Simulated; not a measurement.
# Magnetic state of FeSb from several starts

Does FeSb prefer parallel or opposed moments?

Method: r²SCAN; plane-wave spin-polarised DFT, collinear, default PAW files, self-consistent single point.

The database entry behind the starting cell differs from later determinations by our own check (0.1 to 0.3 % short, probably kX units), so it need not match the best structure at ambient conditions.

## Step 1: The structure

The structure is hexagonal, space group P6_3/mmc (No. 194). The conventional cell has a = 4.060 Å, b = 4.060 Å, c = 5.130 Å, α = 90.00°, β = 90.00°, γ = 120.00°. Fe has 2 Fe at 2.56 Å and 6 Sb at 2.67 Å nearest. Nearest to Sb lie 6 Fe at 2.67 Å. Farther neighbours are not listed.

## Step 2: Start 1: ferro ++

The first start has every moment pointing the same way.

input.yaml reads:

```yaml
crystal:
  lattice:
    - [4.06, 0.0, 0.0]
    - [-2.03, 3.5160631394, 0.0]
    - [0.0, 0.0, 5.13]
  atoms:
    - { symbol: Fe, position: [0.0, 0.0, 0.0], spin: 2.8 }
    - { symbol: Fe, position: [0.0, 0.0, 0.5], spin: 2.8 }
    - { symbol: Sb, position: [0.3333333333, 0.6666666667, 0.25] }
    - { symbol: Sb, position: [0.6666666667, 0.3333333333, 0.75] }
magnetization:
  spin_polarized: true
kpoints:
  mp_grid: { grid: [10, 10, 8] }
hamiltonian:
  xc: r2scan
scf:
  occupations: { method: fermi_dirac, width: 0.1 }
  lower_state_search: "off"
checkpoint:
  write: ground.run
  compress: false
  write_wavefunctions: false
  write_every: 100000
```

The run is started by

```bash
> dft run input.yaml --threads 2 --pin off --max-ram 5120MiB --backend cpu --events-out ev --progress --plain --runs-dir out
```

Then come: run 2 (antiferro q=(0,0,1/2) +−+−); order 3, typed as antiferro +−; start 4: antiferro q=(0,1/2,0) +−+−; energies of the orders; check by the couplings. Settings of the main run: cutoff 500 eV, 10×10×8 k-mesh, Fermi-Dirac occupations, smearing width 0.1 eV, r2SCAN, search for lower states off, start orbitals atoms.

In doubt: couplings from runs with rigid moments are approximate, which bears on exchange couplings and what follows from them.

Q: Predict the largest site moment in that state.

Of the runs that finished, the antiferromagnetic state from the start «antiferro q=(0,1/2,0) +−+−» lies lowest, with moments up to 2.46 μB, 93 meV a magnetic atom below the next, a ferromagnetic state. The moments on Fe change by no more than 5 % between the orders, so they keep their size. A coupling run on the lowest state with moments reads a negative rotation (-98 meV a cell at q = (0.29, -0.29, 0.00) of its cell, a point of a coarse mesh), so another order, collinear or not, may lie lower; for orders in the ranking the self-consistent energies outweigh this reading.

| Item | Value |
| --- | --- |
| lowest state found | antiferromagnetic (started as antiferro q=(0,1/2,0) +−+−) |
| largest site moment in that state | 2.46 μB |
| net moment a cell in that state | 0 μB |
| next state | ferromagnetic, 93.3 meV a magnetic atom higher |

The couplings rank the orders as the self-consistent runs do; the largest miss is 96.0 meV, on an order at 213 meV.

Measured cost of this study's runs, whether or not they are used above (r2SCAN, spin-polarised, FeSb, cutoff 500 eV), all on 2 threads of Arm Neoverse V2, shared host:

| run | atoms | k-mesh | runs | wall time |
| --- | --- | --- | --- | --- |
| SCF | 4 | 10×10×8 | 2 | 42 to 57 s each |
| SCF | 8 | 10×10×4 | 1 | 2.5 min |
| SCF | 8 | 10×5×8 | 1 | 3.3 min |
| SCF, exchange couplings and bands, from a saved state | 8 | 10×5×8 | 1 | 22 min |

Each time is that of one step. Some steps read the files of earlier runs, which need not all be listed here.

[Logs and program files are shortened in this print: banners, set-up blocks, solver, clock and traceback lines can be left out without a mark of their own.]

[Logs are printed without paths, hosts, clocks, repeated set-up lines and the standing remarks that a program may print on its own settings, such as how far it seeks lower states.]

[Hosts, paths, dates, database ids (printed as entryN), source tags and the programs' standing remarks are cut or masked in the printed files.]

[Where a cell is said to come from a database of computed structures, the database is the Materials Project.]
